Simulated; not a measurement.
# Charge state −1 of Y_Al in Al2O3 (R-3c), part 2 of 2

Aim: the structure, spin and electronic states of Y_Al in Al2O3 (R-3c) with charge −1. The model is a cell of 80 host atoms with 1 Al taken out and 1 Y put in.

Plane-wave PAW DFT, PBEsol; relaxation and single points of a defect supercell at fixed charge in a uniform background.

So far: The starting structure; Relaxing the atoms, PBEsol.

## 3. Single point

Level of this step: plane-wave PAW DFT, PBEsol; single point of a charged defect supercell on the structure relaxed with PBEsol; PAW set soft_1.

Defect states can disperse in a cell of this size, so the energy is taken again at a 2×2×2 shifted mesh, on the relaxed structure. This run also reports how far each state near the gap is spread, and the spin density at the nuclei.

The sampling is now a 2×2×2 shifted mesh.

Input file qm1_M1.point/input.yaml:

```yaml
crystal:
  checkpoint: "../qm1_M1.relax.run"
  host: checkpoint
total_charge: -1
basis:
  ecutwfc: 420
  xc_grid: 2
hamiltonian:
  xc: pbesol
  pseudopotentials: { kind: paw, paw: { folder: soft_1 }, xc_functional: pbe }
kpoints:
  mp_grid: { grid: [2, 2, 2], shift: [0.5, 0.5, 0.5] }
magnetization:
  spin_polarized: true
  initial_magnetization: 1
  spin_locking: { lock_magnetization: hard }
scf:
  occupations: { method: fermi_dirac, width: 0.01 }
  max_iter: 60
output:
  forces: true
  eigenvalues: true
  charged_corrections:
    epsilon: [3.29, 3.29, 3.26]
    static_epsilon: [9.66, 9.66, 11.75]
    defect_position: [0.426023, 0.426023, 0.426023]
  eigenstates: { localisation: true }
  populations: true
  efg: {}
  band_densities: [{ bands: [v1, v1] }, { bands: [c1, c1] }]
  write_density: true
  write_potential: true
  volumetric_format: npy
  elf: true
checkpoint:
  read: "../qm1_M1.relax.run"
  write: "../qm1_M1.point.run"
  compress: false
  write_wavefunctions: false
  write_every: 100000
```

Run with:

```console
$ dft run input.yaml --threads 4 --pin off --max-ram 7536MiB --backend cpu --events-out ev --progress --plain --runs-dir out
```

Numbers of over 12 decimals in the logs are rounded to 6 here.

The log of the run:

```text
[...]
crystal.checkpoint: the structure is that of <dir>, a `relax` run, at its step 6: its result, under pbesol at a charge of -1 e; 80 atoms read, 0 with a starting moment; crystal.structure_sha256 for this input is
Y: output.efg is read without spin–orbit coupling, which moves field gradients at and beside such atoms by some per cent and up to a factor of two; PAW files take it under magnetization.noncollinear and magnetization.spin_orbit
[...]
Crystal: 80 atoms, lattice volume = 684.717 Å³
Basis set: ecut = 420 eV, 13355 PW (Γ), exchange–correlation on 144×144×144 points (8 copies of the dense FFT grid, shifted against one another)
Bands: 277, of which v1, the nominal top of the filled ones, is band 197 counted from 1 (196 counted from 0)
Symmetry: 1 space group operations
[...]
k-points: 4 of 8 (time reversal used)
[...]
Starting moments: Σ|m| = 1 μB on 80 of 80 sites; this step starts from the density that it was given
[...]
SCF iter   9: F=-47086.026548 eV  HF=-47086.026548 eV  |F-HF|=6.11e-10  |Δ(HF+E_count)|=   1.59e-9  Δρ=3.23e-7 (↑3.23e-7 ↓2.87e-7)  dr2=1.84e-9  dr2_m=5.48e-11  M=1.000 μB ∫|m|=1.014 μB  ethr=5.40e-12  ⟨swp⟩=7.2  Hψ=9901  notcnv=0
SCF 1 converged in 9 iterations: F = -47086.026548 eV  dr2 = 1.84e-9
[...]
SCF converged after 9 iterations
Stability checked in part: among states of this total moment the steps that led to this state did not find it unstable. No probe was made; neither looks for a lower state of another moment (fixed_total_moment; see scf.lower_state_search)
Magnetization: 1.0000 μB (197.0000 up, 196.0000 down)
Absolute magnetization: 1.0142 μB (∫|ρ↑−ρ↓|, with the PAW one-centre terms)
[...]
Per-site moments (μB) at R_I (Å): [(0.00195577, 0.773143), (0.045797, 0.848010), (0.00225934, 0.767631), [... 77 left out ...]
Free energy (F): -47086.026548 eV
[...]
Internal energy: -47086.026548 eV  (E = F + TS)
E sigma→0 (E₀):  -47086.026548 eV
Entropy (-TS):   -0.000000 eV (-0.000 meV/atom)
Fermi energy:    14.572046 (↑ 15.087987, ↓ 11.131177) eV
[...]
--- Forces (eV/Å), atoms counted from 1 ---
  atom   1  Al    -0.00234751     0.00073585     0.24068731
  atom   2  Y     -0.00212551    -0.00022126     0.09599365
  [... 15 atoms left out ...]
  atom  18  O      0.08495855    -0.17919316    -0.12541925
  [... 1 atom left out ...]
  atom  20  O     -0.18674702    -0.22853918    -0.06489929
  [... 4 atoms left out ...]
  atom  25  O     -0.19630329     0.01509076    -0.12452203
  atom  26  O     -0.10511205     0.27563710    -0.06457258
  [... 6 atoms left out ...]
  atom  33  Al     0.12071468     0.07110787     0.06428859
  [... 13 atoms left out ...]
  atom  47  O      0.11370974     0.16320453    -0.12524410
  [... 1 atom left out ...]
  atom  49  O      0.28882987    -0.05097306    -0.06508027
  [... 3 atoms left out ...]
  atom  53  Al    -0.11825580     0.07487173     0.06605808
  [... 27 atoms left out ...]
  max |Σ_I F_I| component: 1.22e-5 eV/Å
--- PAW observables at the nuclei: V_zz in 10²¹ V/m², potentials from the cell's mean, atoms counted from 1 ---
  atom   1  Al V_zz =    +0.431123   η = 0.0058   by run symmetry: allowed
            electrostatic potential = -1231.957329 V   contact ρ = 10081.847728 e/Å³   contact ρ_s (e/Å³): all electrons +0.212396, valence +0.217115
  atom   2  Y  V_zz =   +10.983444   η = 0.0010   by run symmetry: allowed
[...]
atom  18  O  V_zz =    -4.578742   η = 0.7434   by run symmetry: allowed
[...]
atom  20  O  V_zz =    -5.541377   η = 0.6590   by run symmetry: allowed
[...]
atom  25  O  V_zz =    -4.578846   η = 0.7433   by run symmetry: allowed
[...]
atom  26  O  V_zz =    -5.539765   η = 0.6589   by run symmetry: allowed
[...]
atom  33  Al V_zz =    +0.689082   η = 0.9093   by run symmetry: allowed
[...]
atom  47  O  V_zz =    -4.578355   η = 0.7445   by run symmetry: allowed
[...]
atom  49  O  V_zz =    -5.542861   η = 0.6587   by run symmetry: allowed
[...]
atom  53  Al V_zz =    +0.690108   η = 0.9130   by run symmetry: allowed
[...]
F Makov-Payne    = n/a  (the rows are of the electrons' constant alone; dft place-levels tells what screens the charge)
[...]
--- Band table (eV; the first three rows and the last of 8) ---
[...]
[... further k-points left out ...]
--- Löwdin populations: 80 sites ---
  site symbol       q [e]    m [muB]
     0     Al      1.7733     0.0075
     1      Y     10.0293     0.1831
  [... 15 atoms left out ...]
    17      O      6.7580     0.0101
  [... 1 atom left out ...]
    19      O      6.7265     0.0043
  [... 4 atoms left out ...]
    24      O      6.7580     0.0101
    25      O      6.7265     0.0043
  [... 6 atoms left out ...]
    32     Al      1.7699     0.0144
  [... 13 atoms left out ...]
    46      O      6.7580     0.0101
  [... 1 atom left out ...]
    48      O      6.7265     0.0043
  [... 3 atoms left out ...]
    52     Al      1.7698     0.0144
  [... 27 atoms left out ...]
  spilling = 0.007797 (of n_electrons = 393.000000)
--- Band densities, each state counted as filled ---
  window                                       electrons  max residual (eV)  cut levels
  bands: [v1, v1]                    1.000000 + 1.000000             3.3e-4           0
  bands: [c1, c1]                    1.000000 + 1.000000             4.6e-4           0
```

The job ended after 7.5 min (4 threads of AMD EPYC 7571, shared host; peak memory 4.1 GiB).

Under PBEsol at a 2×2×2 shifted mesh the largest force component on this structure is 0.37 eV/Å, so it isn't at rest in these settings.

From eigenstates.tsv, first k-point; energies on the run's zero. The participation number counts the atoms that a state is spread over, of 80; bands count from 0.

```tsv
spin	band	energy (eV)	occupation	participation	largest share on	share
down	190	7.606	1.00	27.3	O20	0.09
down	191	7.672	1.00	38.2	O18	0.05
down	192	7.727	1.00	47.5	O6	0.04
down	193	7.765	1.00	16.3	O25	0.13
down	194	8.020	1.00	17.9	O26	0.09
down	195	8.068	1.00	17.3	O49	0.10
down	196	14.195	0.00	78.3	O38	0.02
down	197	15.345	0.00	3.8	Y2	0.49
down	198	15.348	0.00	3.8	Y2	0.49
down	199	15.586	0.00	7.9	Y2	0.34
down	200	15.702	0.00	44.6	Y2	0.11
up	191	7.659	1.00	38.1	O18	0.05
up	192	7.715	1.00	47.3	O6	0.04
up	193	7.750	1.00	16.4	O25	0.13
up	194	8.008	1.00	17.9	O26	0.09
up	195	8.056	1.00	17.3	O49	0.10
up	196	14.135	1.00	77.0	O38	0.02
up	197	15.239	0.00	4.9	Y2	0.43
up	198	15.270	0.00	3.8	Y2	0.50
up	199	15.271	0.00	3.8	Y2	0.49
up	200	15.645	0.00	77.1	Y2	0.02
up	201	16.646	0.00	66.8	Al12	0.02
```

Valence electrons by atom (Löwdin), nearest atoms first, with the excess over far atoms of the same element, which can also hold differences between inequivalent host sites (the log counts sites from 0):

```tsv
atom	distance from the centre (Å)	electrons	excess
Y2	0.32	10.029	-
O18	2.06	6.758	-0.023
O25	2.07	6.758	-0.023
O47	2.07	6.758	-0.023
O20	2.16	6.727	-0.054
O49	2.16	6.726	-0.054
O26	2.17	6.727	-0.054
Al1	2.61	1.773	0.013
```

The largest moments in the atoms' spheres: Y2 0.05, O38 0.01, O65 0.01, O57 0.01, O59 0.01, O40 0.01 μB.

Contact couplings A = (2/3) μ0 ge μB gN μN ρs / (2S h), for each element's most abundant magnetic isotope:

```tsv
atom	isotope	distance from the centre (Å)	contact spin density (e/Å³)	A (MHz)
O57	17O	3.35	1.23	-110.1
O38	17O	3.36	1.23	-110.1
O65	17O	3.36	1.23	-110.1
Al73	27Al	3.83	0.569	98.3
Al42	27Al	5.12	0.549	94.8
Al12	27Al	5.13	0.549	94.8
Al22	27Al	5.12	0.549	94.8
Al53	27Al	2.87	0.402	69.5
Al63	27Al	2.88	0.402	69.4
Al33	27Al	2.87	0.402	69.4
```

Spin density in the ac plane at fractional y = 0.426, through the centre, with atoms of Y and O and Al within 0.45 Å of it.

Ten even steps from '_' (0.000 e/Å³) to '@' (0.053 e/Å³), each cell a mean:
```
__________________________________________________________
__________________________________________________________
__________________________________________________________
__________________________________________________________
__________________________________________________________
__________________________________________________________
__________________________..--..__________________________
____________________________::==..________________________
________________________....________________....__________
________________________::--::..__________________________
____________________..__..==++==::..______________________
____________________..--..::****==::..____________________
__________________....::::..::++==--..____________________
__________________..++@@++::....::::..____________________
____________________--%%@@--::::____..____________________
____________________..::==::__..__________________________
__________________________________________________________
__________________________________________________________
..__________________________..____________________________
__________________________________________________________
______________________________________________..__________
__________________________________________________________
__________________________________________________________
__________________________________________________________
```
Columns run along a (10.3 Å), rows up along c (10.3 Å). Atoms in or near the plane, at fractional coordinates: Y at (0.44, 0.44), O at (0.03, 0.22), O at (0.28, 0.13), Al at (0.42, 0.93), O at (0.02, 0.72), O at (0.25, 0.66), Al at (0.93, 0.43), O at (0.53, 0.21), O at (0.77, 0.13), Al at (0.92, 0.93), O at (0.53, 0.72), O at (0.78, 0.62).

Valence density in the ac plane at fractional y = 0.426, through the centre, with atoms of Y and O and Al within 0.45 Å of it. It is the smooth field of the valence electrons, not physical close to the nuclei.

Ten even steps from '_' (0.0 e/Å³) to '@' (4.3 e/Å³), each cell a mean:
```
__________________________________________________________
____________......________________________....____________
______________......______________________......__________
____________________________________________....__________
______________________________________________________....
::..______......________..::::..______________________::--
%%==..____..==**--..____..==##++::________..::..______::**
****::____..==@@%%--______::**%%==..____..--**++::______--
..::::______..==**==..______..----..______::##@@++..______
________________..::..______________________::++++::______
____________________......____________________..::..______
____________________--++++--..____________________________
____________________--**####==..__________________________
____________....____..==######--__________....____________
______________....____..==**##==..________......__________
__________________________::::::____________....__________
______________________________________________________....
--..____________________..::::..______________________::--
%%==..______..::::..____..--##**::______..::::..______::++
##**--______::++##--..____::**@@++..____..--**++::______::
..::::..____..==%%%%::______..==--::______::##@@++..______
______________..--++--..________..__________::++==::______
__________________......______________________......______
__________________________________________________________
```
Columns run along a (10.3 Å), rows up along c (10.3 Å). Atoms in or near the plane, at fractional coordinates: Y at (0.44, 0.44), O at (0.03, 0.22), O at (0.28, 0.13), Al at (0.42, 0.93), O at (0.02, 0.72), O at (0.25, 0.66), Al at (0.93, 0.43), O at (0.53, 0.21), O at (0.77, 0.13), Al at (0.92, 0.93), O at (0.53, 0.72), O at (0.78, 0.62).

ELF in the ac plane at fractional y = 0.426, through the centre, with atoms of Y and O and Al within 0.45 Å of it. It is the smooth field of the valence electrons, not physical close to the nuclei.

Values, 13 rows by 16 columns, each cell a mean:
```
0.28 0.17 0.16 0.55 0.47 0.18 0.04 0.06 0.26 0.15 0.15 0.52 0.43 0.16 0.04 0.07
0.11 0.16 0.09 0.37 0.70 0.41 0.11 0.06 0.12 0.19 0.11 0.43 0.73 0.41 0.10 0.07
0.41 0.08 0.17 0.37 0.29 0.18 0.29 0.60 0.36 0.08 0.06 0.16 0.29 0.21 0.30 0.65
0.77 0.42 0.34 0.80 0.76 0.36 0.38 0.78 0.76 0.43 0.15 0.63 0.72 0.36 0.36 0.77
0.77 0.72 0.23 0.60 0.77 0.72 0.21 0.47 0.78 0.74 0.23 0.57 0.77 0.76 0.30 0.41
0.14 0.23 0.12 0.12 0.30 0.33 0.29 0.15 0.21 0.28 0.14 0.13 0.50 0.78 0.60 0.09
0.16 0.07 0.18 0.38 0.16 0.43 0.79 0.75 0.31 0.07 0.18 0.34 0.20 0.21 0.21 0.10
0.20 0.21 0.14 0.60 0.64 0.26 0.67 0.71 0.75 0.13 0.16 0.61 0.65 0.31 0.06 0.03
0.16 0.10 0.08 0.22 0.54 0.30 0.16 0.43 0.54 0.14 0.06 0.25 0.58 0.35 0.19 0.34
0.68 0.23 0.10 0.40 0.42 0.16 0.40 0.71 0.56 0.19 0.13 0.43 0.40 0.16 0.38 0.76
0.79 0.69 0.20 0.68 0.81 0.66 0.26 0.70 0.76 0.68 0.21 0.69 0.80 0.65 0.25 0.67
0.47 0.58 0.22 0.30 0.71 0.79 0.48 0.18 0.58 0.67 0.25 0.31 0.72 0.79 0.47 0.13
0.07 0.06 0.11 0.15 0.19 0.50 0.49 0.11 0.07 0.09 0.10 0.12 0.21 0.52 0.47 0.11
```
Columns run along a (10.3 Å), rows up along c (10.3 Å). Atoms in or near the plane, at fractional coordinates: Y at (0.44, 0.44), O at (0.03, 0.22), O at (0.28, 0.13), Al at (0.42, 0.93), O at (0.02, 0.72), O at (0.25, 0.66), Al at (0.93, 0.43), O at (0.53, 0.21), O at (0.77, 0.13), Al at (0.92, 0.93), O at (0.53, 0.72), O at (0.78, 0.62).

From the caveats of place-levels on the PBEsol run of this state at a 2×2×2 shifted mesh, each cut to its opening words:

- charge −1 (1 μB): it parts from the run at its places by a charge that spreads by about 2.1 Å along one vector (1.4 Å or more is wide), by its potential at epsilon [3.29, 3.29, [...]
- charge −1 (1 μB): a band-filling correction moves a carrier to the host's band edge, which changes its energy by -1.096 eV
- charge −1 (1 μB): its alignment with the host at atomic sites is doubtful: the mean over the far sites moves by -0.0796 eV from their farther parts to their nearer, more than [...]
- charge −1 (1 μB): the host's ions (past the first shell or, of a walk that freed a part, those that it held) aren't shown at rest: they stand up to 0.083 Å off their sites, 0.90 [...]
- charge −1 (1 μB): its displacements don't fall off away from the defect: farther atoms stand 0.019 Å off the host's places
- charge −1 (1 μB): its moments are held at its close (magnetization.spin_locking), by a field of 0.377 eV a Bohr magneton, and its energy and levels are of the state that this [...]

## 4. What came out

| Item | Value |
| --- | --- |
| charge | −1 |
| total moment | 1.00 μB, locked in the input |
| energy gained in the first finished relaxation of this state as set up | 6.51 eV, from the randomly displaced start |
| largest displacement from the ideal sites | 0.33 Å |
| neighbours of Y2 | O 2.06, O 2.06, O 2.06, O 2.29, O 2.29, O 2.29 Å |
| move of Y2 off its site | 0.33 Å |
| states at the filling edge | highest filled above lowest empty |

At charge −1 the cell relaxes by 6.51 eV from its start (a figure that depends in part on that start) in its first finished relaxation; after the last one (PBEsol) atoms stand up to 0.33 Å from the ideal sites. place-levels (PBEsol) holds charge −1 at 1 μB, and puts (0/−1) at 6.04 eV (with band filling) above the valence top, with a gap of 6.04 eV. The energy fell by 6.508 eV from the randomly displaced start; against the sites as typed, Y2 ends farthest off, by 0.33 Å, once the mean shift is taken out. Against a neutral run at the same places, place-levels reads the difference in charge as wide (2.15 Å where it is widest against the cell, wide from 1.36 Å); the carrier so read can be that of either run. Under PBEsol at a 2×2×2 shifted mesh, the highest filled level lies above the lowest empty one, over k-points or spin channels, under a smearing of 0.01 eV. Under PBEsol at a 2×2×2 shifted mesh, the place-levels run that reads this state adds a band-filling term of -1.10 eV, which it does where it finds carriers beyond a band edge of the host. Under PBEsol the spin or a carrier reads as spread out; as far as it is, those hyperfine couplings shrink as the cell grows and aren't those of a centre alone. What this leaves open: PBEsol makes the gap too small and tends to spread out bound carriers; force components of up to 0.37 eV/Å remain in a run at the final settings.

[Logs are printed without paths, hosts, clocks, repeated set-up lines and the standing remarks that a program may print on its own settings, such as how far it seeks lower states.]

[Hosts, paths, dates, database ids (printed as entryN), source tags and the programs' standing remarks are cut or masked in the printed files.]

[A defect's name tells the site on which it was built; relaxed atoms can leave that site.]

[For some hosts the program warned that the k-mesh of the response run may be too coarse for force constants and the static dielectric constant; such warnings are not shown here.]
